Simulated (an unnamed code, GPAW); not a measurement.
# Polarisability and absorbance of two-dimensional WO2 (model structure), part 2 of 2

Aim: how much light one layer of WO2 (model structure) absorbs, and at which energies. The structure is a model built here, which may or may not match a known phase. The cell is first relaxed with the unnamed code.

GPAW 26.7.0; DFT, PBE, plane-wave PAW (GPAW data sets), scalar-relativistic, RPA, optical limit.

So far: The starting structure; Relaxation.

## (3) Ground state

The self-consistent density comes first; it also tells whether there is a gap, which decides the occupations and the need for a Drude term.

This step: DFT, PBE, plane-wave PAW (GPAW data sets), scalar-relativistic, ground state (GPAW 26.7.0).

The cell differs from the one that the last finished run ended in (c 28.861 → 19.119 Å).

The input, gs.py:

```python
from ase import Atoms
from ase.dft.bandgap import bandgap
from gpaw import GPAW, PW, FermiDirac

atoms = Atoms(['W', 'O', 'O'],
              cell=[[2.834120509413, 0.000000003109, 0.000000000000],
                    [-1.417060257399, 2.454420356984, 0.000000000000],
                    [0.000000000000, 0.000000000000, 19.118923620000]],
              scaled_positions=[[0.666666666667, 0.333333333333, 0.500000000000],
                                [1.000000000000, 0.000000000000, 0.564636406800],
                                [1.000000000000, 0.000000000000, 0.435363593200]],
              pbc=[True, True, False])
atoms.calc = GPAW(mode=PW(450), xc='PBE', kpts={'size': (9, 9, 1), 'gamma': True},
                  occupations=FermiDirac(0.05), maxiter=150, txt='gs.txt')
print('energy (eV)', atoms.get_potential_energy())
print('Fermi level (eV)', atoms.calc.get_fermi_level())
print('valence electrons', atoms.calc.get_number_of_electrons())
print('gap (eV)', bandgap(atoms.calc, output=None)[0])
print('direct gap (eV)', bandgap(atoms.calc, direct=True, output=None)[0])
atoms.calc.write('gs.gpw')
```

Command:

```
OMP_NUM_THREADS=1 python gs.py
```

Numbers of over 12 decimals in the logs are rounded to 6 here.

The program printed:

```text
__  _  _
 | _ |_)|_||  |
 |__||  | ||/\| - 26.7.0

Versions:
  Python: 3.12.14
  ASE:    3.29.0
  Numpy:  2.5.5
  Scipy:  1.18.1
  Libxc:  7.0.0

Input parameters:
  mode=PW(ecut=450.000000),
  kpts=MonkhorstPack(size=(9, 9, 1), gamma=True),
  maxiter=150,
  occupations=Occupations(name='fermi-dirac', width=0.05, fixmagmom=False),
  xc=XC(name='PBE')

Diagonalizing LCAO Hamiltonian
Converting LCAO to pw mode

          O
        W

          O

Atoms  # Å, Bohr magnetons
|   | symbol |        x |        y |         z |    initial magnetic moments |
| 0 |      W | 1.417060 | 0.818140 |  9.559462 | ( 0.0000,  0.0000,  0.0000) |
| 1 |      O | 2.834121 | 0.000000 | 10.795240 | ( 0.0000,  0.0000,  0.0000) |
| 2 |      O | 2.834121 | 0.000000 |  8.323683 | ( 0.0000,  0.0000,  0.0000) |

Unit cell  # Å
| periodic |         x |        y |         z |   lengths |     angles |
|      yes |  2.834121 | 0.000000 |  0.000000 |  2.834121 |  90.000000 |
|      yes | -1.417060 | 2.454420 |  0.000000 |  2.834121 |  90.000000 |
|       no |  0.000000 | 0.000000 | 19.118924 | 19.118924 | 120.000000 |

Number of symmetries: 12
Symmetry operations  # r_c * U_cc + t_c -> r_c
|    | kind |            matrix            |
|  0 |  σ   |  1, 1, 0,  0,-1, 0,  0, 0, 1 |
|  1 |  C2  |  1, 1, 0,  0,-1, 0,  0, 0,-1 |
|  2 |  E   |  1, 0, 0,  0, 1, 0,  0, 0, 1 |
|  3 |  σ   |  1, 0, 0,  0, 1, 0,  0, 0,-1 |
|  4 |  C3  |  0, 1, 0, -1,-1, 0,  0, 0, 1 |
|  5 |  S3  |  0, 1, 0, -1,-1, 0,  0, 0,-1 |
|  6 |  σ   |  0,-1, 0, -1, 0, 0,  0, 0, 1 |
|  7 |  C2  |  0,-1, 0, -1, 0, 0,  0, 0,-1 |
|  8 |  σ   | -1, 0, 0,  1, 1, 0,  0, 0, 1 |
|  9 |  C2  | -1, 0, 0,  1, 1, 0,  0, 0,-1 |
| 10 |  C3  | -1,-1, 0,  1, 0, 0,  0, 0, 1 |
| 11 |  S3  | -1,-1, 0,  1, 0, 0,  0, 0,-1 |

BZ-sampling:
  Number of BZ points: 81
  Number of IBZ points: 12

  Monkhorst-Pack size: [9, 9, 1]
  Monkhorst-Pack shift: [0, 0, 0]

K-points  # in reciprocal-cell coordinates
|     |                                coordinates |     weight |
|   0 | (  0.00000000,   0.00000000,   0.00000000) | 0.01234568 |
|   1 | (  0.11111111,   0.00000000,   0.00000000) | 0.07407407 |
|   2 | (  0.22222222,  -0.11111111,   0.00000000) | 0.07407407 |
|   3 | (  0.22222222,   0.00000000,   0.00000000) | 0.07407407 |
|   4 | (  0.33333333,  -0.11111111,   0.00000000) | 0.14814815 |
|   5 | (  0.33333333,   0.00000000,   0.00000000) | 0.07407407 |
|   6 | (  0.33333333,   0.33333333,   0.00000000) | 0.02469136 |
|   7 | (  0.44444444,  -0.22222222,   0.00000000) | 0.07407407 |
|   8 | (  0.44444444,  -0.11111111,   0.00000000) | 0.14814815 |
|   9 | (  0.44444444,   0.00000000,   0.00000000) | 0.07407407 |
| ... |                                            |            |
|  11 | (  0.44444444,   0.44444444,   0.00000000) | 0.07407407 |

Plane wave coefficients: 2916
Cutoff: 450.000000 eV

Spin-components: 1 (collinear spins)
Bands:           20
Projectors:      16
Spin-degeneracy: 2
Datatype:        complex128

Parallelization:
  kpt:    1
  domain: 1
  band:   1

Density:
  Valence electrons: 26.0
  Components: 1
  Grid points: [14 14 96]
  Charge: 0.0  # |e|

Potential:
  Grid points: [14 14 96]

species:
  W:
    name:    Tungsten
    id:
    Z:       74.0
    valence: 14
    core:    60
    charge:  0.0  # [|e|]
    compensation charges:
      type: gauss
      rc: 0.40  # [Å]
      lmax: 2
    cutoffs:
      filter: 2.36  # [Å]
      core: 3.02  # [Å]
    projectors
    | kind |    occ | energy [eV] | rcut [Å] |
    |   5s |  2.000 |     -78.830 |    1.344 |
    |   6s |  2.000 |      -5.697 |    1.344 |
    |   5p |  6.000 |     -43.233 |    1.355 |
    |   6p |  0.000 |      -1.367 |    1.355 |
    |   5d |  4.000 |      -4.494 |    1.228 |
    |    d |        |      22.717 |    1.228 |

    Using partial waves for W as LCAO basis

  O:
    name:    Oxygen
    id:
    Z:       8.0
    valence: 6
    core:    2
    charge:  0.0  # [|e|]
    compensation charges:
      type: gauss
      rc: 0.21  # [Å]
      lmax: 2
    cutoffs:
      filter: 1.17  # [Å]
      core: 0.83  # [Å]
    projectors
    | kind |    occ | energy [eV] | rcut [Å] |
    |   2s |  2.000 |     -23.961 |    0.688 |
    |   2p |  4.000 |      -9.029 |    0.598 |
    |    s |        |       3.251 |    0.688 |
    |    p |        |      18.182 |    0.598 |
    |    d |        |       0.000 |    0.619 |

    Using partial waves for O as LCAO basis

Reference energy: -442853.376257  # eV

eigensolver:
  PPCG
  Converge bands: occupied
  niter=2

density mixing:
  MSR1-Mixer
  Pratt-step length: 0.05
  Maximum mixing coefficient: 0.75
  Old densities: 10
  SVD Regularization: 0.005
  Good broyden scale: 1.0
  Trust region scale: 1.0
  Backstep threshold: 4.0
  History deletion threshold: 6.0
  Fourier metric: weight=20.0, sigma=0.015

occupation numbers:
  Fermi-Dirac:
    width: 0.0500  # eV

poisson solver:
  ecut: 3600.000000  # eV

xc functional:
  name: PBE with 2 nearest neighbor stencil

convergence criteria:
- Maximum [total energy] change in last 3 cyles: 0.0005 eV / valence electron
- Maximum integral of absolute [dens]ity change: 0.0001 electrons / valence electron
- Maximum integral of absolute [eigenst]ate change: 4e-08 eV^2 / valence electron
maximum number of iterations: 150

SCF iterations
|iter     |      energy | eigst |  dens |
|iter:   1||  -28.278353 | +0.05 |       |
|iter:   2||  -27.495430 | -1.53 | -0.93 |
|iter:   3||  -26.031162 | -0.84 | -0.99 |
|iter:   4||  -26.007194 | -2.23 | -1.54 |
|iter:   5||  -26.008318 | -2.76 | -1.73 |
|iter:   6||  -26.008030c| -3.52 | -2.41 |
|iter:   7||  -26.008086c| -4.39 | -3.07 |
|iter:   8||  -26.008092c| -4.96 | -3.63 |
|iter:   9||  -26.008093c| -5.49 | -4.42c|
|iter:  10||  -26.008093c| -5.97 | -4.97c|
|iter:  11||  -26.008093c| -6.44 | -5.66c|
|iter:  12||  -26.008093c| -6.92 | -6.24c|
|iter:  13||  -26.008093c| -7.39 | -6.64c|
|iter:  14||  -26.008093c| -7.77c| -7.02c|

Converged in 14 steps
Energy contributions relative to reference atoms: (reference = -442853.376257)

Energy contributions:
  Kinetic:          11.564546
  Coulomb:         -14.756767
  Zero:              0.015577
  External:          0.000000
  Xc:              -22.831449
  Entropy:          -0.000000
  Spinorbit:         0.000000
  ----------------------------
  Free energy:     -26.008093
  Extrapolated:    -26.008093

dipole moment: (27.777281, -16.037217, 0.000023)  # |e|*Ang

Fermi level: -1.761
Eigenvalues  # (at kpt = [0.000, 0.000, 0.000])
| band index |      eig [eV] | occ [0-2] |
|          0 |       -77.784 |     2.000 |
|        ... |               |           |
|          5 |       -21.620 |     2.000 |
|          6 |       -10.658 |     2.000 |
|          7 |        -8.360 |     2.000 |
|          8 |        -8.360 |     2.000 |
|          9 |        -6.901 |     2.000 |
|         10 |        -6.900 |     2.000 |
|         11 |        -5.983 |     2.000 |
|         12 |        -2.421 |     2.000 |
|         13 |        -0.525 |     0.000 |
|         14 |        -0.525 |     0.000 |
|         15 |         0.389 |     0.000 |
|         16 |         0.491 |     0.000 |
|         17 |         0.491 |     0.000 |
|         18 |         3.469 |     0.000 |
|         19 |         3.469 |     0.000 |

Gap: 1.354 eV
Transition (v -> c):
  (s=0, k=0, n=12, [0.00, 0.00, 0.00]) -> (s=0, k=6, n=13, [0.33, 0.33, 0.00])
Direct/indirect transitions are different
Direct gap: 1.896 eV
Transition at: (s=0, k=0, n=12, [0.00, 0.00, 0.00])
vacuum-level: 3.892  # V

--- standard output ---
energy (eV) -26.008093
Fermi level (eV) -1.761122
valence electrons 26.0
gap (eV) 1.354244
direct gap (eV) 1.895580
```

Numbers from this step:

- energy: -26.01 eV
- Fermi energy: -1.761 eV
- gap on the k-mesh: 1.354 eV
- direct gap on the mesh: 1.896 eV
- electrons: 26

There is a gap, 1.35 eV on this mesh (points off the mesh can give less), so no carriers' term is needed.

## (4) Bands for the response

At the fixed density, many empty bands are solved on the mesh of the response, since the spectrum sums over them.

This step: DFT, PBE, plane-wave PAW (GPAW data sets), scalar-relativistic, bands at fixed density (GPAW 26.7.0).

The input, nscf.py:

```python
from ase.dft.bandgap import bandgap
from gpaw import GPAW, FermiDirac

calc = GPAW('gs.gpw').fixed_density(kpts={'size': (30, 30, 1), 'gamma': True}, nbands=48, convergence={'bands': 42},
                                    occupations=FermiDirac(0.001), txt='nscf.txt')
print('gap (eV)', bandgap(calc, output=None)[0])
print('direct gap (eV)', bandgap(calc, direct=True, output=None)[0])
print('top band over the Fermi level (eV)', min(calc.get_eigenvalues(kpt=k)[41] for k in range(len(calc.get_ibz_k_points()))) - calc.get_fermi_level())
calc.write('full.gpw', mode='all')
```

Command:

```
OMP_NUM_THREADS=1 python nscf.py
```

The program printed:

```text
Diagonalizing LCAO Hamiltonian
Converting LCAO to pw mode
convergence criteria:
- Maximum integral of absolute [eigenst]ate change: 4e-08 eV^2 / valence electron
maximum number of iterations: 150

SCF iterations
|iter     |      energy | eigst |  dens |
|iter:   1||             | +3.30 |       |
|iter:   2||             | +1.87 |       |
|iter:   3||             | +0.82 |       |
|iter:   4||             | -0.30 |       |
|iter:   5||             | -1.29 |       |
|iter:   6||             | -2.11 |       |
|iter:   7||             | -2.87 |       |
|iter:   8||             | -3.55 |       |
|iter:   9||             | -4.21 |       |
|iter:  10||             | -4.82 |       |
|iter:  11||             | -5.37 |       |
|iter:  12||             | -5.93 |       |
|iter:  13||             | -6.44 |       |
|iter:  14||             | -6.93 |       |
|iter:  15||             | -7.41c|       |
SCF steps: 15
  __  _  _
 | _ |_)|_||  |
 |__||  | ||/\| - 26.7.0

Versions:
  Python: 3.12.14
  ASE:    3.29.0
  Numpy:  2.5.5
  Scipy:  1.18.1
  Libxc:  7.0.0

Input parameters:
  mode=PW(ecut=450.000000),
  convergence={'bands': 42},
  gpts=array([14, 14, 96]),
  kpts=MonkhorstPack(size=(30, 30, 1), gamma=True),
  maxiter=150,
  nbands=48,
  occupations=Occupations(name='fermi-dirac', width=0.001, fixmagmom=False),
  parallel={},
  xc=XC(name='PBE')

--- standard output ---
gap (eV) 1.354244
direct gap (eV) 1.895580
top band over the Fermi level (eV) 18.839807
```

## (5) Dielectric function, RPA

Local fields let the induced charge screen the field inside the cell, which as a rule lowers ε, most along directions where the density is uneven.

This step: DFT, PBE, plane-wave PAW (GPAW data sets), scalar-relativistic, RPA, optical limit (GPAW 26.7.0).

The input, df.py:

```python
from gpaw.response.df import DielectricFunction

df = DielectricFunction('full.gpw', frequencies={'type': 'nonlinear', 'domega0': 0.03, 'omega2': 8},
                        ecut=50,
                        eta=0.2,
                        nbands=42,
                        truncation='2D',
                        txt='df.txt')
for direction in ['x', 'z']:
    df.get_polarizability(xc='RPA', direction=direction, filename=f'df_{direction}.csv')
```

Command:

```
OMP_NUM_THREADS=1 python df.py
```

The program printed:

```text
Using integrator: PointIntegrator
NonLinearFrequencyDescriptor(from 0.000 to 105.287 eV, 545 points)
Nonperiodic BCs:  [False False  True]
Using integrator: PointIntegrator
NonLinearFrequencyDescriptor(from 0.000 to 105.287 eV, 545 points)
Nonperiodic BCs:  [False False  True]

Calculating chi0 body with:
    Ground state adapter containing:
    Number of spins: 1
    Number of kpoints: 900
    Number of irreducible kpoints: 91
    Number of completely occupied states: 13
    Number of partially occupied states: 13

    Linear response parametrization:
    q_c: [0.0, 0.0, 0.0]
    Number of frequency points: 545
    Planewave cutoff: 50.0
    Number of bands: 42
    Number of planewaves: 113
    Broadening (eta): 0.2

Integrating chi0 body.

Symmetries of q_c:
    Direct symmetries (Uq -> q): 12
    Indirect symmetries (TUq -> q): 12
In total 24 allowed symmetries.

91 groups of equivalent kpoints. 89.888889% reduction.

Integral kind: spectral function

Calculating chi0 optical extensions with:
    Ground state adapter containing:
    Number of spins: 1
    Number of kpoints: 900
    Number of irreducible kpoints: 91
    Number of completely occupied states: 13
    Number of partially occupied states: 13

    Linear response parametrization:
    Number of frequency points: 545
    Planewave cutoff: 50.0
    Number of bands: 42
    Number of planewaves: 113
    Broadening (eta): 0.2
Integrating chi0 head and wings.

Symmetries of q_c:
    Direct symmetries (Uq -> q): 12
    Indirect symmetries (TUq -> q): 12
In total 24 allowed symmetries.

91 groups of equivalent kpoints. 89.888889% reduction.

Integral kind: spectral function wings
```

Read-outs, printed or worked out from the files:

| Property | Result |
| --- | --- |
| static polarisability along x | 3.454 Å |
| strongest absorbance peak | 8.873 eV |
| peak absorbance | 17.31 % |

Values under the direct gap are tails of Lorentzian lines. Absorbance of the free sheet, E ∥ x against photon energy; read off at these points:

```tsv
photon energy (eV)	absorbance of the free sheet, E ∥ x (%)
0.00	0
0.50	0.0154
1.00	0.0771
1.50	0.305
2.00	1.88
2.50	2.84
3.00	4.59
3.50	6.51
4.00	8.58
4.50	12.5
4.70	13.9
5.00	10.8
5.50	7.60
6.00	8.02
6.50	5.65
7.00	7.48
7.50	12.4
8.00	13.5
8.50	15.0
8.89	17.3
9.00	16.6
9.50	11.9
10.00	9.48
10.50	7.16
11.00	5.77
11.50	5.29
12.00	4.64
12.50	4.29
13.00	3.63
13.50	3.27
14.00	3.49
14.50	3.32
15.00	3.31
15.50	3.08
16.00	3.49
16.50	4.16
17.00	4.74
17.50	4.93
18.00	5.14
18.50	5.63
```

The Im polarisability per area has structure finer than the step of the table below, so its rows give means over 1 eV, whole bins alone (the curve runs from 0 to 18.7 eV). Peaks (eV: height): E ∥ x 4.7: 5.44, 8.8: 3.74; E ∥ z 14.5: 0.212.

Values under the direct gap are tails of Lorentzian lines. Table of Im polarisability per area by photon energy; means over each step:

```tsv
photon energy (eV)	E ∥ x (Å)	E ∥ z (Å)
1	0.140	2.6e-4
2	1.28	5.7e-4
3	2.48	0.00103
4	3.83	0.00215
5	4.00	0.0126
6	2.02	0.0223
7	1.99	0.0211
8	3.12	0.0220
9	3.20	0.0264
10	1.66	0.0410
11	0.912	0.0462
12	0.631	0.0614
13	0.467	0.104
14	0.404	0.175
15	0.356	0.174
16	0.357	0.121
17	0.458	0.113
18	0.474	0.114
```

Re polarisability per area against photon energy:

```tsv
photon energy (eV)	E ∥ x (Å)	E ∥ z (Å)
0.0	3.45	0.240
0.5	3.51	0.240
1.0	3.71	0.241
1.5	4.16	0.242
2.0	4.56	0.243
2.5	3.92	0.244
3.0	4.17	0.247
3.5	3.46	0.249
4.0	3.21	0.253
4.5	2.24	0.259
5.0	-0.394	0.269
5.5	-0.242	0.261
6.0	0.0474	0.259
6.5	0.499	0.259
7.0	1.48	0.257
7.5	1.24	0.264
8.0	0.312	0.269
8.5	0.193	0.272
9.0	-1.29	0.283
9.5	-1.71	0.289
10.0	-1.56	0.289
10.5	-1.47	0.291
11.0	-1.21	0.297
11.5	-1.05	0.309
12.0	-0.903	0.324
12.5	-0.782	0.334
13.0	-0.662	0.343
13.5	-0.564	0.339
14.0	-0.501	0.327
14.5	-0.432	0.268
15.0	-0.388	0.236
15.5	-0.308	0.216
16.0	-0.220	0.224
16.5	-0.166	0.249
17.0	-0.184	0.239
17.5	-0.213	0.258
18.0	-0.203	0.273
18.5	-0.227	0.260
```

## (6) Results

```yaml
static_polarisability_along_x: 3.45 Å
strongest_absorbance_peak: 8.87 eV
peak_absorbance: 17.3 %
```

**Reading.** At this level (PBE, RPA) the WO2 sheet has a static in-plane polarisability of 3.45 Å and absorbs 2.5 % of green light at normal incidence. In the base run the highest peak of the absorbance is 17.3 % of normally incident light, at 8.87 eV (E ∥ x, up to 19 eV). On the mesh the gap is 1.35 eV and the least direct gap 1.90 eV, so on this mesh the band edges lie at different points. Excitons and phonon-assisted transitions are missing; PBE gaps are as a rule too small, which pulls the onset down and the polarisability up. Spin-orbit coupling is left out although heavy atoms are present. The sum runs over mesh points, so small or evenly spaced maxima can still be ripples of the mesh. The curves end at 19 eV, about where the summed bands run out. GPAW gives the polarisability directly, with the Coulomb interaction cut off across the sheet. In this version of GPAW the matrix elements of the optical limit are incomplete, which can lower ε − 1 by up to a tenth where first-row anions or d states rule, and shift it by more in d metals. Besides steps told in other documents, this task had 1 step that the program refused or didn't finish; those not told in a step above aren't shown.

[Machine, clock and banner lines and Python warnings are left out of the logs.]

[Logs are printed without paths, hosts, clocks, repeated set-up lines and the standing remarks that a program may print on its own settings, such as how far it seeks lower states.]

[Hosts, paths, dates, database ids (printed as entryN), source tags and the programs' standing remarks are cut or masked in the printed files.]
